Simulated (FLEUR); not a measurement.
# NaFeO2: which magnetic order is lowest, part 3 of 3

A self-consistent run ends on one state, which hangs on the start. Several orders of NaFeO2 are started in FLEUR and their energies compared.

FLEUR MaX-R8.1; LDA (VWN) with U = 5.4 eV, J = 0.9 eV on Fe d; all-electron FLAPW, Dirac cores, scalar-relativistic bands.

So far, largest spin moment in the muffin-tin sphere (μB): step 2 (start 1: ferro +) 4.23; step 3 (start 2: antiferro q=(1/2,1/2,1/2) +-) 4.23; step 4 (run 3 (antiferro q=(0,1/2,1/2) +-)) 4.20.

## (5) An attempt with other settings

A slip in the input shows what the program catches and what it lets pass.

Input file inp.xml:

```
<?xml version="1.0" encoding="UTF-8" standalone="no"?>
<fleurInput fleurInputVersion="0.39">
   <comment>
      NaFeO2
   </comment>
   <calculationSetup>
      <cutoffs Kmax="4.38" Gmax="13.1" GmaxXC="13.1" numbands="0"/>
      <scfLoop itmax="100" minDistance="0.0001" maxIterBroyd="15" imix="Anderson" alpha="0.05" precondParam="0.0" spinf="2.0" sdNocoIR="T"/>
      <coreElectrons ctail="T" frcor="F" kcrel="0" coretail_lmax="0"/>
      <xcFunctional name="vwn" relativisticCorrections="F"/>
      <magnetism jspins="2"/>
      <soc l_soc="F" theta="0.0" phi="0.0" spav="F"/>
      <expertModes spex="0" secvar="F"/>
      <geometryOptimization l_f="F" forcealpha="1.0" forcemix="BFGS" epsdisp="0.00001" epsforce="0.00001"/>
      <ldaU l_linMix="F" mixParam="0.05" spinf="1.0"/>
   </calculationSetup>
   <cell>
      <bzIntegration valenceElectrons="37.0" mode="hist" fermiSmearingEnergy="0.00183747">
         <kPointListSelection listName="default-1"/>
         <xi:include xmlns:xi="http://www.w3.org/2001/XInclude" href="kpts.xml"> </xi:include>
      </bzIntegration>
      <xi:include xmlns:xi="http://www.w3.org/2001/XInclude" href="sym.xml"> </xi:include>
      <bulkLattice scale="1.0">
         <bravaisMatrix>
            <row-1>    2.8516023809385609     1.6463734022510983    10.0855717271345586</row-1>
            <row-2>   -2.8516023809385609     1.6463734022510983    10.0855717271345586</row-2>
            <row-3>    0.0000000000000000    -3.2927468045021966    10.0855717271345586</row-3>
         </bravaisMatrix>
      </bulkLattice>
   </cell>
   <atomSpecies>
      <species name="Sodium (Na)" element="Na" atomicNumber="11">
         <mtSphere radius="2.8" gridPoints="925" logIncrement="0.012"/>
         <atomicCutoffs lmax="10" lnonsphr="8"/>
         <electronConfig flipSpins="F">
            <coreConfig>(1s1/2)</coreConfig>
            <valenceConfig>(2s1/2) (2p1/2) (2p3/2) (3s1/2)</valenceConfig>
            <stateOccupation state="(3s1/2)" spinUp="0.500000" spinDown="0.500000"/>
         </electronConfig>
         <energyParameters s="3" p="3" d="3" f="4"/>
         <lo type="SCLO" l="0" n="2" eDeriv="0"/>
         <lo type="SCLO" l="1" n="2" eDeriv="0"/>
      </species>
      <species name="Iron (Fe) 4.000" element="Fe" atomicNumber="26">
         <mtSphere radius="2.42" gridPoints="801" logIncrement="0.015"/>
         <atomicCutoffs lmax="10" lnonsphr="8"/>
         <electronConfig flipSpins="F">
            <coreConfig>(1s1/2) (2s1/2) (2p1/2) (2p3/2)</coreConfig>
            <valenceConfig>(3s1/2) (3p1/2) (3p3/2) (4s1/2) (3d3/2) (3d5/2)</valenceConfig>
            <stateOccupation state="(3d3/2)" spinUp="2.0" spinDown="0.4"/>
            <stateOccupation state="(3d5/2)" spinUp="3.0" spinDown="0.6"/>
         </electronConfig>
         <energyParameters s="4" p="4" d="3" f="4"/>
         <ldaU l="2" U="5.4" J="0.9" l_amf="F"/>
         <lo type="SCLO" l="0" n="3" eDeriv="0"/>
         <lo type="SCLO" l="1" n="3" eDeriv="0"/>
      </species>
      <species name="Oxygen (O)" element="O" atomicNumber="8">
         <mtSphere radius="1.37" gridPoints="453" logIncrement="0.023"/>
         <atomicCutoffs lmax="6" lnonsphr="4"/>
         <electronConfig flipSpins="F">
            <coreConfig>(1s1/2)</coreConfig>
            <valenceConfig>(2s1/2) (2p1/2) (2p3/2)</valenceConfig>
            <stateOccupation state="(2p1/2)" spinUp="0.666667" spinDown="0.666667"/>
            <stateOccupation state="(2p3/2)" spinUp="1.333333" spinDown="1.333333"/>
         </electronConfig>
         <energyParameters s="2" p="2" d="3" f="4"/>
      </species>
   </atomSpecies>
   <atomGroups>
      <atomGroup species="Sodium (Na)">
         <relPos label="                   1">.0000000000 .0000000000 .0000000000</relPos>
         <force calculate="T" relaxXYZ="TTT"/>
      </atomGroup>
      <atomGroup species="Iron (Fe) 4.000">
         <relPos label="                   2">1.000/2.000 1.000/2.000 1.000/2.000</relPos>
         <force calculate="T" relaxXYZ="TTT"/>
      </atomGroup>
      <atomGroup species="Oxygen (O)">
         <relPos label="                   3">-.2348611600 -.2348611600 -.2348611600</relPos>
         <relPos label="                   4">.2348611600 .2348611600 .2348611600</relPos>
         <force calculate="T" relaxXYZ="TTT"/>
      </atomGroup>
   </atomGroups>
   <output dos="F" band="F" slice="F">
      <bandDOS minEnergy="-.5*Htr" maxEnergy="0.5*Htr" sigma="0.015" storeEVData="T"/>
      <plotting iplot="0" polar="F">
         <plot TwoD="T" vec1="  1.0  0.0  0.0" vec2="  0.0  1.0  0.0" vec3="  0.0  0.0  1.0" zero="  0.0  0.0  0.0" file="plot"/>
      </plotting>
      <moessbauerParams electricFieldGradient="F" isomerShift="F" coreHyperfine="F" valenceHyperfine="F"/>
   </output>
</fleurInput>
```

Input file crystal.txt:

```
NaFeO2
&input film=F cartesian=F /
1.50900299457  0.87122328512  5.33705471700
-1.50900299457  0.87122328512  5.33705471700
0.00000000000  -1.74244657024  5.33705471700
1.8897261246
1.0 1.0 1.0

4
11 0.00000000000  0.00000000000  0.00000000000
26 0.50000000000  0.50000000000  0.50000000000 : 4.000
8 0.76513884000  0.76513884000  0.76513884000
8 0.23486116000  0.23486116000  0.23486116000

&kpt div1=1 div2=1 div3=1 gamma=T /
```

Launch:

```bash
OMP_NUM_THREADS=1 inpgen -f crystal.txt > inpgen.log  # inp.xml is then edited as shown
OMP_NUM_THREADS=4 fleur_MPI > fleur.log
```

Log:

```text
[banner, memory and clock lines left out]
Welcome to FLEUR        (www.flapw.de)
      MaX-Release 8.1          (www.max-centre.eu)

 ========== k-point set info ==========
 Selected k-point list: default-1
 k-point list type: mesh
 1 x 1 x 1
 Number of k points: 1

 [... set-up left out ...]
 no density matrix found ... skipping LDA+U
 Reset of history
 Iteration:     1   Distance:      36.29963889 me/bohr^3
 Iteration:     2   Distance:      31.63912604 me/bohr^3
 Iteration:     3   Distance:      26.79691025 me/bohr^3
 Iteration:     4   Distance:      14.95894359 me/bohr^3
 Iteration:     5   Distance:      15.31971676 me/bohr^3
 Iteration:     6   Distance:       6.17205672 me/bohr^3
 Iteration:     7   Distance:       5.23308371 me/bohr^3
 Iteration:     8   Distance:       4.48288539 me/bohr^3
 Iteration:     9   Distance:       3.22132362 me/bohr^3
 Iteration:    10   Distance:       0.96230201 me/bohr^3
 Iteration:    11   Distance:       0.26460655 me/bohr^3
 Iteration:    12   Distance:       0.23379318 me/bohr^3
 Iteration:    13   Distance:       0.11081748 me/bohr^3
 Iteration:    14   Distance:       0.08472907 me/bohr^3
[... lines left out ...]
 Iteration:    18   Distance:       0.00784271 me/bohr^3
 Iteration:    19   Distance:       0.00393256 me/bohr^3
 Iteration:    20   Distance:       0.00083447 me/bohr^3
 Iteration:    21   Distance:       0.00083679 me/bohr^3
 Iteration:    22   Distance:       0.00026990 me/bohr^3
 Iteration:    23   Distance:       0.00011143 me/bohr^3
 Iteration:    24   Distance:       0.00002891 me/bohr^3

 ********************************************************************
 Run finished successfully
 Stop message:
   all done
 ********************************************************************

--- out.xml (last complete iteration) ---
<iteration numberForCurrentRun="   24" overallNumber="   24">
         [... left out ...]
         <bandgap value="1.4696008224" units="eV"/>
         <sumValenceSingleParticleEnergies value="-13.8405378746" units="Htr"/>
         <FermiEnergy value="0.4850883033" units="Htr"/>
         [... left out ...]
         <magneticMomentsInMTSpheres units="muBohr">
            <globalMagMoment atomType="1" vec="0.00000   0.00000   0.04555"/>
            <globalMagMoment atomType="2" vec="0.00000   0.00000   3.94238"/>
            <globalMagMoment atomType="3" vec="0.00000   0.00000   0.37611"/>
         </magneticMomentsInMTSpheres>
         [... left out ...]
         <totalEnergy value="    -1581.6328572639" units="Htr">
            <sumOfEigenvalues value="     -879.7437326495">
               <coreElectrons value="-865.9031947749"/>
               <valenceElectrons value="-13.8405378746"/>
            </sumOfEigenvalues>
         [... left out ...]
            <freeEnergy value="-1581.6328572639"/>
            <extrapolationTo0K value="-1581.6328572639"/>
         </totalEnergy>
         [... left out ...]
         <ldaUDensityMatrixConvergence>
            <distance spin="1" distance="0.000000"/>
            <distance spin="2" distance="0.000002"/>
         </ldaUDensityMatrixConvergence>
         <densityConvergence units="me/bohr^3">
            <chargeDensity spin="1" distance="0.0000161569"/>
            <chargeDensity spin="2" distance="0.0000170397"/>
            <overallChargeDensity distance="0.0000289062"/>
            <spinDensity distance="0.0000163470"/>
         </densityConvergence>
      </iteration>
```

The job ended after 25 s (1 MPI rank of Arm Neoverse V1, shared host; peak memory 0.11 GiB).

The run converged, but its input is faulty, so its numbers are not to be trusted.

The fault in the input: one k-point for a small cell.

Side by side:

```csv
quantity,this run,first run,difference
largest moment (μB),3.9424,4.2325,-0.290
free energy (eV),-43038.42,-43045.77,7.35
```

The two runs differ clearly in the largest moment: 3.94 μB against 4.23 μB.

A single point can't sample the zone of a small cell; the mesh must follow the cell's size.

## (6) Energies of the orders

Free energies are divided by the number of seeded atoms, so that cells of unlike size compare. Wavevectors q in the names are fractions of the primitive cell's reciprocal vectors.

Orders:

```
                       start        final state  typed order kept  energy over the lowest (meV a seeded atom)  largest sphere moment (μB)  net moment (μB a primitive cell)  mesh matched  CPU time (s)
                     ferro +      ferromagnetic               yes                                        4.34                       4.232                                 5           yes         311.9
antiferro q=(1/2,1/2,1/2) +-  antiferromagnetic               yes                                       2.437                       4.231                                 0           yes          2723
  antiferro q=(0,1/2,1/2) +-  antiferromagnetic               yes                                           0                       4.197                                 0           yes          3559
```

## (7) Spin–orbit coupling, moments along [001]

Spin–orbit coupling ties the spins to the lattice and lets orbital moments form.

A new self-consistent run of the start antiferro q=(0,1/2,1/2) +-, with the moments along z.

Input file inp.xml:

```
<?xml version="1.0" encoding="UTF-8" standalone="no"?>
<fleurInput fleurInputVersion="0.39">
   <comment>
      NaFeO2
   </comment>
   <calculationSetup>
      <cutoffs Kmax="4.38" Gmax="13.1" GmaxXC="13.1" numbands="234"/>
      <scfLoop itmax="130" minDistance="0.0001" maxIterBroyd="15" imix="Anderson" alpha="0.05" precondParam="0.0" spinf="2.0" sdNocoIR="T"/>
      <coreElectrons ctail="T" frcor="F" kcrel="0" coretail_lmax="0"/>
      <xcFunctional name="vwn" relativisticCorrections="F"/>
      <magnetism jspins="2"/>
      <soc l_soc="T" theta="0.0" phi="0.0" spav="F"/>
      <expertModes spex="0" secvar="F"/>
      <geometryOptimization l_f="F" forcealpha="1.0" forcemix="BFGS" epsdisp="0.00001" epsforce="0.00001"/>
      <ldaU l_linMix="F" mixParam="0.05" spinf="1.0"/>
   </calculationSetup>
   <cell>
      <bzIntegration valenceElectrons="74.0" mode="hist" fermiSmearingEnergy="0.00183747">
         <kPointListSelection listName="default-1"/>
         <xi:include xmlns:xi="http://www.w3.org/2001/XInclude" href="kpts.xml"> </xi:include>
      </bzIntegration>
      <xi:include xmlns:xi="http://www.w3.org/2001/XInclude" href="sym.xml"> </xi:include>
      <bulkLattice scale="1.0">
         <bravaisMatrix>
            <row-1>    2.8516023809385609     1.6463734022699956    10.0855717271345586</row-1>
            <row-2>   -5.7032047618960195     3.2927468044455050    20.1711434542502204</row-2>
            <row-3>   -2.8516023810141502    -1.6463734022699956    20.1711434542691173</row-3>
         </bravaisMatrix>
      </bulkLattice>
   </cell>
   <atomSpecies>
      <species name="Sodium (Na)" element="Na" atomicNumber="11">
         <mtSphere radius="2.8" gridPoints="925" logIncrement="0.012"/>
         <atomicCutoffs lmax="10" lnonsphr="8"/>
         <electronConfig flipSpins="F">
            <coreConfig>(1s1/2)</coreConfig>
            <valenceConfig>(2s1/2) (2p1/2) (2p3/2) (3s1/2)</valenceConfig>
            <stateOccupation state="(3s1/2)" spinUp="0.500000" spinDown="0.500000"/>
         </electronConfig>
         <energyParameters s="3" p="3" d="3" f="4"/>
         <lo type="SCLO" l="0" n="2" eDeriv="0"/>
         <lo type="SCLO" l="1" n="2" eDeriv="0"/>
      </species>
      <species name="Iron (Fe) 4.000" element="Fe" atomicNumber="26">
         <mtSphere radius="2.42" gridPoints="801" logIncrement="0.015"/>
         <atomicCutoffs lmax="10" lnonsphr="8"/>
         <electronConfig flipSpins="F">
            <coreConfig>(1s1/2) (2s1/2) (2p1/2) (2p3/2)</coreConfig>
            <valenceConfig>(3s1/2) (3p1/2) (3p3/2) (4s1/2) (3d3/2) (3d5/2)</valenceConfig>
            <stateOccupation state="(3d3/2)" spinUp="2.0" spinDown="0.4"/>
            <stateOccupation state="(3d5/2)" spinUp="3.0" spinDown="0.6"/>
         </electronConfig>
         <energyParameters s="4" p="4" d="3" f="4"/>
         <ldaU l="2" U="5.4" J="0.9" l_amf="F"/>
         <lo type="SCLO" l="0" n="3" eDeriv="0"/>
         <lo type="SCLO" l="1" n="3" eDeriv="0"/>
      </species>
      <species name="Iron (Fe) -4.000" element="Fe" atomicNumber="26">
         <mtSphere radius="2.42" gridPoints="801" logIncrement="0.015"/>
         <atomicCutoffs lmax="10" lnonsphr="8"/>
         <electronConfig flipSpins="F">
            <coreConfig>(1s1/2) (2s1/2) (2p1/2) (2p3/2)</coreConfig>
            <valenceConfig>(3s1/2) (3p1/2) (3p3/2) (4s1/2) (3d3/2) (3d5/2)</valenceConfig>
            <stateOccupation state="(3d3/2)" spinUp="0.4" spinDown="2.0"/>
            <stateOccupation state="(3d5/2)" spinUp="0.6" spinDown="3.0"/>
         </electronConfig>
         <energyParameters s="4" p="4" d="3" f="4"/>
         <ldaU l="2" U="5.4" J="0.9" l_amf="F"/>
         <lo type="SCLO" l="0" n="3" eDeriv="0"/>
         <lo type="SCLO" l="1" n="3" eDeriv="0"/>
      </species>
      <species name="Oxygen (O)" element="O" atomicNumber="8">
         <mtSphere radius="1.37" gridPoints="453" logIncrement="0.023"/>
         <atomicCutoffs lmax="6" lnonsphr="4"/>
         <electronConfig flipSpins="F">
            <coreConfig>(1s1/2)</coreConfig>
            <valenceConfig>(2s1/2) (2p1/2) (2p3/2)</valenceConfig>
            <stateOccupation state="(2p1/2)" spinUp="0.666667" spinDown="0.666667"/>
            <stateOccupation state="(2p3/2)" spinUp="1.333333" spinDown="1.333333"/>
         </electronConfig>
         <energyParameters s="2" p="2" d="3" f="4"/>
      </species>
   </atomSpecies>
   <atomGroups>
      <atomGroup species="Sodium (Na)">
         <relPos label="                   1">.0000000000 .0000000000 .0000000000</relPos>
         <force calculate="T" relaxXYZ="TTT"/>
      </atomGroup>
      <atomGroup species="Sodium (Na)">
         <relPos label="                   2">.0000000000 1.000/2.000 .0000000000</relPos>
         <force calculate="T" relaxXYZ="TTT"/>
      </atomGroup>
      <atomGroup species="Iron (Fe) 4.000">
         <relPos label="                   3">1.000/2.000 .0000000000 1.000/2.000</relPos>
         <force calculate="T" relaxXYZ="TTT"/>
      </atomGroup>
      <atomGroup species="Iron (Fe) -4.000">
         <relPos label="                   4">1.000/2.000 1.000/2.000 1.000/2.000</relPos>
         <force calculate="T" relaxXYZ="TTT"/>
      </atomGroup>
      <atomGroup species="Oxygen (O)">
         <relPos label="                   5">-.2348611600 .0000000000 -.2348611600</relPos>
         <relPos label="                   7">.2348611600 .0000000000 .2348611600</relPos>
         <force calculate="T" relaxXYZ="TTT"/>
      </atomGroup>
      <atomGroup species="Oxygen (O)">
         <relPos label="                   6">-.2348611600 1.000/2.000 -.2348611600</relPos>
         <relPos label="                   8">.2348611600 1.000/2.000 .2348611600</relPos>
         <force calculate="T" relaxXYZ="TTT"/>
      </atomGroup>
   </atomGroups>
   <output dos="F" band="F" slice="F">
      <bandDOS minEnergy="-.5*Htr" maxEnergy="0.5*Htr" sigma="0.015" storeEVData="T"/>
      <plotting iplot="0" polar="F">
         <plot TwoD="T" vec1="  1.0  0.0  0.0" vec2="  0.0  1.0  0.0" vec3="  0.0  0.0  1.0" zero="  0.0  0.0  0.0" file="plot"/>
      </plotting>
      <moessbauerParams electricFieldGradient="F" isomerShift="F" coreHyperfine="F" valenceHyperfine="F"/>
   </output>
</fleurInput>
```

Input file crystal.txt:

```
NaFeO2
&input film=F cartesian=F /
1.50900299457  0.87122328513  5.33705471700
-3.01800598915  1.74244657021  10.67410943399
-1.50900299461  -0.87122328513  10.67410943400
1.8897261246
1.0 1.0 1.0

8
11 0.00000000000  0.00000000000  0.00000000000
11 0.00000000000  0.50000000000  0.00000000000
26 0.50000000000  0.00000000000  0.50000000000 : 4.000
26 0.50000000000  0.50000000000  0.50000000000 : -4.000
8 0.76513884000  0.00000000000  0.76513884000
8 0.76513884000  0.50000000000  0.76513884000
8 0.23486116000  0.00000000000  0.23486116000
8 0.23486116000  0.50000000000  0.23486116000

&soc 0.0000000 0.0000000 /
&kpt div1=8 div2=4 div3=8 gamma=T /
```

Launch:

```bash
OMP_NUM_THREADS=1 inpgen -f crystal.txt > inpgen.log  # inp.xml is then edited as shown
OMP_NUM_THREADS=1 mpirun -n 4 fleur_MPI > fleur.log
```

Log:

```text
[banner, memory and clock lines left out]
Welcome to FLEUR        (www.flapw.de)
      MaX-Release 8.1          (www.max-centre.eu)

 ========== k-point set info ==========
 Selected k-point list: default-1
 k-point list type: mesh
 8 x 4 x 8
 Number of k points: 132

 [... set-up left out ...]
 no density matrix found ... skipping LDA+U
 Complex matrix made real
 Complex matrix made real
 Reset of history
 Iteration:     1   Distance:      28.89498647 me/bohr^3
 Iteration:     2   Distance:      25.07616076 me/bohr^3
 Iteration:     3   Distance:      20.86625863 me/bohr^3

--- out.xml (last complete iteration) ---
<iteration numberForCurrentRun="    3" overallNumber="    3">
         [... left out ...]
         <bandgap value="3.4386258531" units="eV"/>
         <sumValenceSingleParticleEnergies value="-50.0494061998" units="Htr"/>
         <FermiEnergy value="0.1370101282" units="Htr"/>
         [... left out ...]
         <magneticMomentsInMTSpheres units="muBohr">
            <globalMagMoment atomType="1" vec="0.00000   0.00000   0.01555"/>
            <globalMagMoment atomType="2" vec="0.00000   0.00000  -0.01555"/>
            <globalMagMoment atomType="3" vec="0.00000   0.00000   4.55225"/>
            <globalMagMoment atomType="4" vec="0.00000   0.00000  -4.55225"/>
            <globalMagMoment atomType="5" vec="0.00000   0.00000  -0.03901"/>
            <globalMagMoment atomType="6" vec="0.00000   0.00000   0.03901"/>
         </magneticMomentsInMTSpheres>
         <orbitalMomentsInMTSpheres units="muBohr">
            <globalMagMoment atomType="1" vec="-0.00001   0.00000  -0.00002"/>
            <globalMagMoment atomType="2" vec="0.00001   0.00000   0.00002"/>
            <globalMagMoment atomType="3" vec="-0.00006  -0.00003   0.00386"/>
            <globalMagMoment atomType="4" vec="0.00006   0.00003  -0.00386"/>
            <globalMagMoment atomType="5" vec="-0.00017  -0.00010  -0.00014"/>
            <globalMagMoment atomType="6" vec="0.00017   0.00010   0.00014"/>
         </orbitalMomentsInMTSpheres>
         [... left out ...]
         <totalEnergy value="    -3163.9500626871" units="Htr">
            <sumOfEigenvalues value="    -1791.5091394331">
               <coreElectrons value="-1741.4597332333"/>
               <valenceElectrons value="-50.0494061998"/>
            </sumOfEigenvalues>
         [... left out ...]
            <freeEnergy value="-3163.9500626871"/>
            <extrapolationTo0K value="-3163.9500626871"/>
         </totalEnergy>
         [... left out ...]
         <ldaUDensityMatrixConvergence>
            <distance spin="1" distance="0.200312"/>
            <distance spin="2" distance="0.200312"/>
         </ldaUDensityMatrixConvergence>
         <densityConvergence units="me/bohr^3">
            <chargeDensity spin="1" distance="12.7658551952"/>
            <chargeDensity spin="2" distance="12.7658552360"/>
            <overallChargeDensity distance="20.8662586272"/>
            <spinDensity distance="14.7128341404"/>
         </densityConvergence>
      </iteration>
```

Wall time 9.5 min (4 MPI ranks); peak memory 2.5 GiB.

The run was cut off at its time limit.

## (8) Summary of results

| Item | Value |
| --- | --- |
| lowest state found | antiferromagnetic (typed antiferro q=(0,1/2,1/2) +-) |
| largest site spin moment | 4.20 μB |
| next finished state | antiferromagnetic, 2.44 meV a seeded atom higher |

What this shows: The lowest state found is antiferromagnetic, reached from the start antiferro q=(0,1/2,1/2) +-, with moments up to 4.20 μB. The two lowest states lie so close that the mesh, the functional or spin–orbit coupling could swap them. The self-consistent run with spin–orbit coupling gave no result. This is the lowest of 3 finished starts, no proof of the ground state.

[Logs and program files are shortened in this print: banners, set-up blocks, solver, clock and traceback lines can be left out without a mark of their own.]

[Logs are printed without paths, hosts, clocks, repeated set-up lines and the standing remarks that a program may print on its own settings, such as how far it seeks lower states.]

[Hosts, paths, dates, database ids (printed as entryN), source tags and the programs' standing remarks are cut or masked in the printed files.]

[Where a cell is said to come from a database of computed structures, the database is the Materials Project.]
